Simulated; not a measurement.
# Angle-resolved view of the (110) face of WSi2 (12-atom slab), part 3 of 3

How far below the vacuum do the levels of the (110) face of WSi2 (12-atom slab) lie, and where along the normal do they sit? Spin–orbit coupling is left out of the bands unless a step names it.

DFT, PBE, plane-wave PAW, default files, scalar-relativistic.

So far, work function, upper face (eV): step 2 (relaxing the atoms) 4.32; step 3 (bands by layer) 4.34.

## Step 4: Core levels by total-energy differences

XPS shifts tell sites apart. Each chosen atom gets a core hole in a self-consistent pass of its own.

Contents of input.yaml:

```yaml
crystal:
  lattice:
    - [4.5267083761, 0.0, 0.0]
    - [-2.2816823135, 3.930769225, 0.0]
    - [0.0, 0.0, 22.8174993201]
  atoms:
    - { symbol: Si, position: [0.323058955, 0.6615294775, 0.6527318109] }
    - { symbol: Si_h, position: [0.676941045, 0.3384705225, 0.6527318109] }
    - { symbol: W_h, position: [1.0, 1.0, 0.6442787849] }
    - { symbol: W_h, position: [1.0, 0.5, 0.549797301] }
    - { symbol: Si, position: [0.3306, 0.1653, 0.549797301] }
    - { symbol: Si_h, position: [0.6694, 0.8347, 0.549797301] }
    - { symbol: Si_h, position: [0.3306, 0.6653, 0.450202699] }
    - { symbol: W_h, position: [1.0, 1.0, 0.450202699] }
    - { symbol: Si, position: [0.6694, 0.3347, 0.450202699] }
    - { symbol: Si, position: [0.323058955, 0.1615294775, 0.3472681891] }
    - { symbol: Si, position: [0.676941045, 0.8384705225, 0.3472681891] }
    - { symbol: W, position: [1.0, 0.5, 0.3557212151] }
kpoints:
  mp_grid: { grid: [10, 10, 1] }
scf:
  occupations: { method: fermi_dirac, width: 0.05 }
  n_extra_bands: 11
hamiltonian:
  xc: pbe
  pseudopotentials: { kind: paw }
output:
  forces: true
  write_potential: true
  volumetric_format: []
  core_levels:
    shells: { W_h: "4f", Si_h: "2p" }
    counted_from: fermi_level
    add_spin: always
```

Launch:

```sh
> dft run input.yaml --threads 4 --pin off --max-ram 14336MiB --backend cpu --events-out ev --progress --plain --runs-dir out
```

Numbers of over 12 decimals in the logs are rounded to 6 here.

The program printed:

```text
[...]
Crystal: 12 atoms, lattice volume = 406.002 Å³
Basis set: ecut = 420 eV, 7939 PW (Γ), exchange–correlation on 64×64×320 points (8 copies of the dense FFT grid, shifted against one another)
Bands: 55, of which v1, the nominal top of the filled ones, is band 44 counted from 1 (43 counted from 0)
Symmetry: 2 space group operations
[...]
k-points: 31 of 100 (time reversal used)
[...]
SCF iter   1: F=—  HF=-46624.897965 eV  |F-HF|=—  |Δ(HF+E_count)|=         —  Δρ=5.25e-3  dr2=5.78e-1  ethr=1.77e-3  ⟨swp⟩=11.2  Hψ=10025  notcnv=0  defer=32
[...]
SCF iter   8: F=-46624.839396 eV  HF=-46624.839396 eV  |F-HF|=2.36e-9  |Δ(HF+E_count)|=   3.04e-7  Δρ=1.86e-6  dr2=2.09e-8  ethr=1.14e-10  ⟨swp⟩=27.6  Hψ=18227  notcnv=0
SCF 1 converged in 8 iterations: F = -46624.839396 eV  dr2 = 2.09e-8
[...]
── core hole 1/6: 2p of Si_h 1 ──
── 2p of Si_h 1: 99.120 eV over the cell without the hole, in 14 iterations ──
── core hole 2/6: 4f of W_h 2 ──
── 4f of W_h 2: 31.542 eV over the cell without the hole, in 16 iterations ──
── core hole 3/6: 4f of W_h 3 ──
── 4f of W_h 3: 31.990 eV over the cell without the hole, in 15 iterations ──
── core hole 4/6: 2p of Si_h 5 ──
── 2p of Si_h 5: 99.363 eV over the cell without the hole, in 14 iterations ──
── core hole 5/6: 2p of Si_h 6 ──
── 2p of Si_h 6: 99.363 eV over the cell without the hole, in 15 iterations ──
── core hole 6/6: 4f of W_h 7 ──
── 4f of W_h 7: 31.990 eV over the cell without the hole, in 15 iterations ──
SCF converged after 8 iterations
Free energy (F): -46624.839396 eV
[...]
Internal energy: -46624.789798 eV  (E = F + TS)
E sigma→0 (E₀):  -46624.814597 eV
Entropy (-TS):   -0.049598 eV (-4.133 meV/atom)
Fermi energy:    3.962756 eV
[...]
--- Forces (eV/Å), atoms counted from 1 ---
  atom   1  Si      -0.01172486    -0.00680590     0.00496672
  atom   2  Si_h     0.01172491     0.00680592     0.00496667
  atom   3  W_h     -0.00000020    -0.00000011    -0.01159925
  atom   4  W_h     -0.00000004    -0.00000002    -0.21221482
  atom   5  Si       0.12576334     0.07300149     0.23813056
  atom   6  Si_h    -0.12576316    -0.07300138     0.23813070
  atom   7  Si_h     0.12576320     0.07300140    -0.23813090
  atom   8  W_h     -0.00000010    -0.00000006     0.21221433
  atom   9  Si      -0.12576315    -0.07300138    -0.23813087
  atom  10  Si      -0.01172478    -0.00680585    -0.00496634
  atom  11  Si       0.01172487     0.00680590    -0.00496628
  atom  12  W        0.00000010     0.00000006     0.01160010
  max |Σ_I F_I| component: 6.10e-7 eV/Å
--- Band table (eV; the first three rows and the last of 31) ---
  k-point 0: bands = [... 40 lower, 2.9272, 4.1442, 4.2210, 4.2450, 4.4080, 4.5971, 4.6204, 4.6824, ... 7 higher]
  k-point 1: bands = [... 40 lower, 3.0315, 3.7907, 3.9013, 4.1763, 4.2417, 4.3998, 4.4486, 4.6018, ... 7 higher]
  k-point 2: bands = [... 40 lower, 3.0360, 3.1952, 3.5367, 3.8459, 3.9646, 4.1705, 4.2920, 4.6441, ... 7 higher]
  k-point 30: bands = [... 40 lower, 3.2008, 3.3305, 3.6640, 3.9863, 4.0524, 4.3428, 4.9720, 5.5711, ... 7 higher]
--- Core levels from the Fermi level (as output.core_levels.counted_from types it; a hole's nearest image at 4.5 Å) ---
  the holes have spin, as output.core_levels.add_spin types it
  atom         alike  shell      binding/eV   shift/eV difference/eV images/eV   SCF
  Si_h 1           1     2p          99.120     +0.000        99.120         –    14
  W_h 2            1     4f          31.542     +0.000        31.542         –    16
  W_h 3            1     4f          31.990     +0.449        31.990         –    15
  Si_h 5           1     2p          99.363     +0.243        99.363         –    14
  Si_h 6           1     2p          99.363     +0.243        99.363         –    15
  W_h 7            1     4f          31.990     +0.449        31.990         –    15
  the dataset of Si_h with a 2p hole: scattering error 0.000 eV (0.000 eV in the local channel); free atom: scalar-relativistic, large and small components
  the two lines of Si_h's 2p: 2p1/2 +0.408 eV and 2p3/2 -0.204 eV off its levels, 1 : 2 in strength
  the dataset of W_h with a 4f hole: scattering error 0.074 eV; outside its bounds: its channels together can move a line by 0.076 eV; free atom: scalar-relativistic, large and small components
  the two lines of W_h's 4f: 4f5/2 +1.218 eV and 4f7/2 -0.914 eV off its levels, 3 : 4 in strength
```

Elapsed: 13 min, on 4 threads of Intel Xeon at 2.50GHz (Skylake/Cascade Lake), shared host; peak memory 1.6 GiB; 50 min of CPU time.

Numbers from this step:

| Property | Result |
| --- | --- |
| symmetry operations | 2 |

Each level is the free energy with the hole less that without it. The electron goes to the Fermi level, so the difference is a binding energy from E_F. The hole's nearest image is 4.5 Å away.

```tsv
atom	region	shell	level (eV)	shift (eV)	j lines (eV)	doubts
Si2	layer 1	2p	99.12	-0.24	99.53 / 98.92	-
W3	layer 1	4f	31.54	-0.45	32.76 / 30.63	dataset error 0.07 eV
W4	layer 2	4f	31.99	-0.00	33.21 / 31.08	dataset error 0.07 eV
Si6	layer 2	2p	99.36	+0.00	99.77 / 99.16	-
Si7	layer 3	2p	99.36	+0.00	99.77 / 99.16	-
W8	layer 3	4f	31.99	+0.00	33.21 / 31.08	dataset error 0.07 eV
```

Levels of p, d and f shells are means over their two j lines, weighted by degeneracy; the splitting comes from the atom's own solve. Shifts count from the last listed atom of each element.

The Si 2p lines of the listed atoms alone (other atoms of the cell aren't counted), as Gaussians 0.5 eV wide, no depth weighting. Table of intensity by Si 2p level; read off at these points:

```tsv
Si 2p level (eV)	intensity (%)
98.0	0.00346
98.1	0.0237
98.2	0.130
98.3	0.578
98.4	2.07
98.5	6.09
98.6	14.7
98.7	29.5
98.8	50.0
98.9	72.8
99.0	91.6
99.1	99.9
99.2	94.9
99.3	80.6
99.4	65.4
99.5	56.3
99.6	53.3
99.7	51.5
99.8	45.8
99.9	35.1
100.0	22.4
100.1	11.7
100.2	4.96
100.3	1.70
100.4	0.466
100.5	0.103
100.6	0.0184
100.7	0.00262
```

The W 4f lines of the listed atoms alone (other atoms of the cell aren't counted), as Gaussians 0.8 eV wide, no depth weighting. The intensity by W 4f level; read off at these points:

W 4f level (eV), intensity (%) and a bar:
```
    29.20          0 
    29.30          0 
    29.40          0 
    29.50          0 
    29.60          0 
    29.70          1 
    29.80          2 #
    29.90          4 #
    30.00          8 ##
    30.10         13 ####
    30.20         21 ######
    30.30         31 #########
    30.40         43 #############
    30.50         56 #################
    30.60         70 #####################
    30.70         82 #########################
    30.80         92 ############################
    30.90         99 ##############################
    30.97        100 ##############################
    31.00        100 ##############################
    31.10         95 ############################
    31.20         84 #########################
    31.30         70 #####################
    31.40         54 ################
    31.50         38 ###########
    31.60         25 ########
    31.70         15 #####
    31.80          9 ###
    31.90          6 ##
    32.00          5 #
    32.10          6 ##
    32.20          9 ###
    32.30         14 ####
    32.40         21 ######
    32.50         29 #########
    32.60         39 ############
    32.70         49 ###############
    32.80         59 ##################
    32.90         67 ####################
    33.00         73 ######################
    33.10         75 ######################
    33.20         73 ######################
    33.30         66 ####################
    33.40         56 #################
    33.50         44 #############
    33.60         32 ##########
    33.70         22 #######
    33.80         13 ####
    33.90          8 ##
    34.00          4 #
    34.10          2 #
    34.20          1 
    34.30          0 
    34.40          0 
    34.50          0 
    34.60          0 
    34.70          0
```

## Step 5: Summary of results

```yaml
work_function: 4.34 eV
states_held_at_the_top: 0.18 eV at Γ (49 % on each face); 0.26 eV at Γ (48 % on each face); 0.45 eV at Γ (47 % on each face); 0.63 eV at Γ (48 % on each face)
w_5d_centre_of_the_filled_part_above_minus_10_ev_from_the_plotted_curve_layer_1: -2.57 eV
w_5d_centre_of_the_filled_part_above_minus_10_ev_from_the_plotted_curve_layer_3: -3.25 eV
si_core_shifts_among_the_listed_atoms_from_the_last_listed_one: -0.24 to +0.00 eV
w_core_shifts_among_the_listed_atoms_from_the_last_listed_one: -0.45 to +0.00 eV
```

What this shows: The Fermi level of the (110) face of WSi2 (12-atom slab) lies 4.34 eV below the vacuum. 4 levels of weight over 0.3 between −3.0 and 3.0 eV at the labelled points keep to the outer layers (over 36 % in the top region, under 6 % in the middle), as surface states do (in so thin a slab a quantum-well level with a node in the middle can look the same); of these the nearest to the zero is at 0.18 eV (Γ), an empty state that only inverse or two-photon photoemission would see. Core shifts: Si -0.24 to +0.00 eV; W -0.45 to +0.00 eV. Among the sites run, the most bound Si 2p level is that of Si6 (layer 2), tied with Si7, bonded to 5 W and 5 Si; the least bound, 0.24 eV shallower, that of Si2 (layer 1), bonded to 4 W and 4 Si. Among the sites run, the most bound W 4f level is that of W8 (layer 3), tied with W4, bonded to 10 Si; the least bound, 0.45 eV shallower, that of W3 (layer 1), bonded to 8 Si. Electronegativity alone would give the other order, so something outweighs it here, such as the screening of the hole. At 21.2 eV the valence spectrum has its highest listed peaks within 10.8 eV at 0.5 eV (W 5d), 0.9 eV (W 5d) and 2.0 eV (W 5d). At 1486.7 eV the valence spectrum has its highest listed peaks within 13 eV at 0.5 eV (W 5d), 0.9 eV (W 5d) and 2.0 eV (W 5d). The shell named is the one with most of the intensity, cross sections included, not always the one with most states there. Spin–orbit coupling is left out, which matters for the heavy atoms here. The slab's own atoms span 7.0 Å, so bulk bands appear as a few quantum-well levels, and states of the two faces can mix.

[Logs are printed without paths, hosts, clocks, repeated set-up lines and the standing remarks that a program may print on its own settings, such as how far it seeks lower states.]

[Hosts, paths, dates, database ids (printed as entryN), source tags and the programs' standing remarks are cut or masked in the printed files.]

[Maps of the electrostatic potential energy from the program leave out the sawtooth potential of an applied field or a dipole correction, so their vacuum need not be flat; work functions include it.]
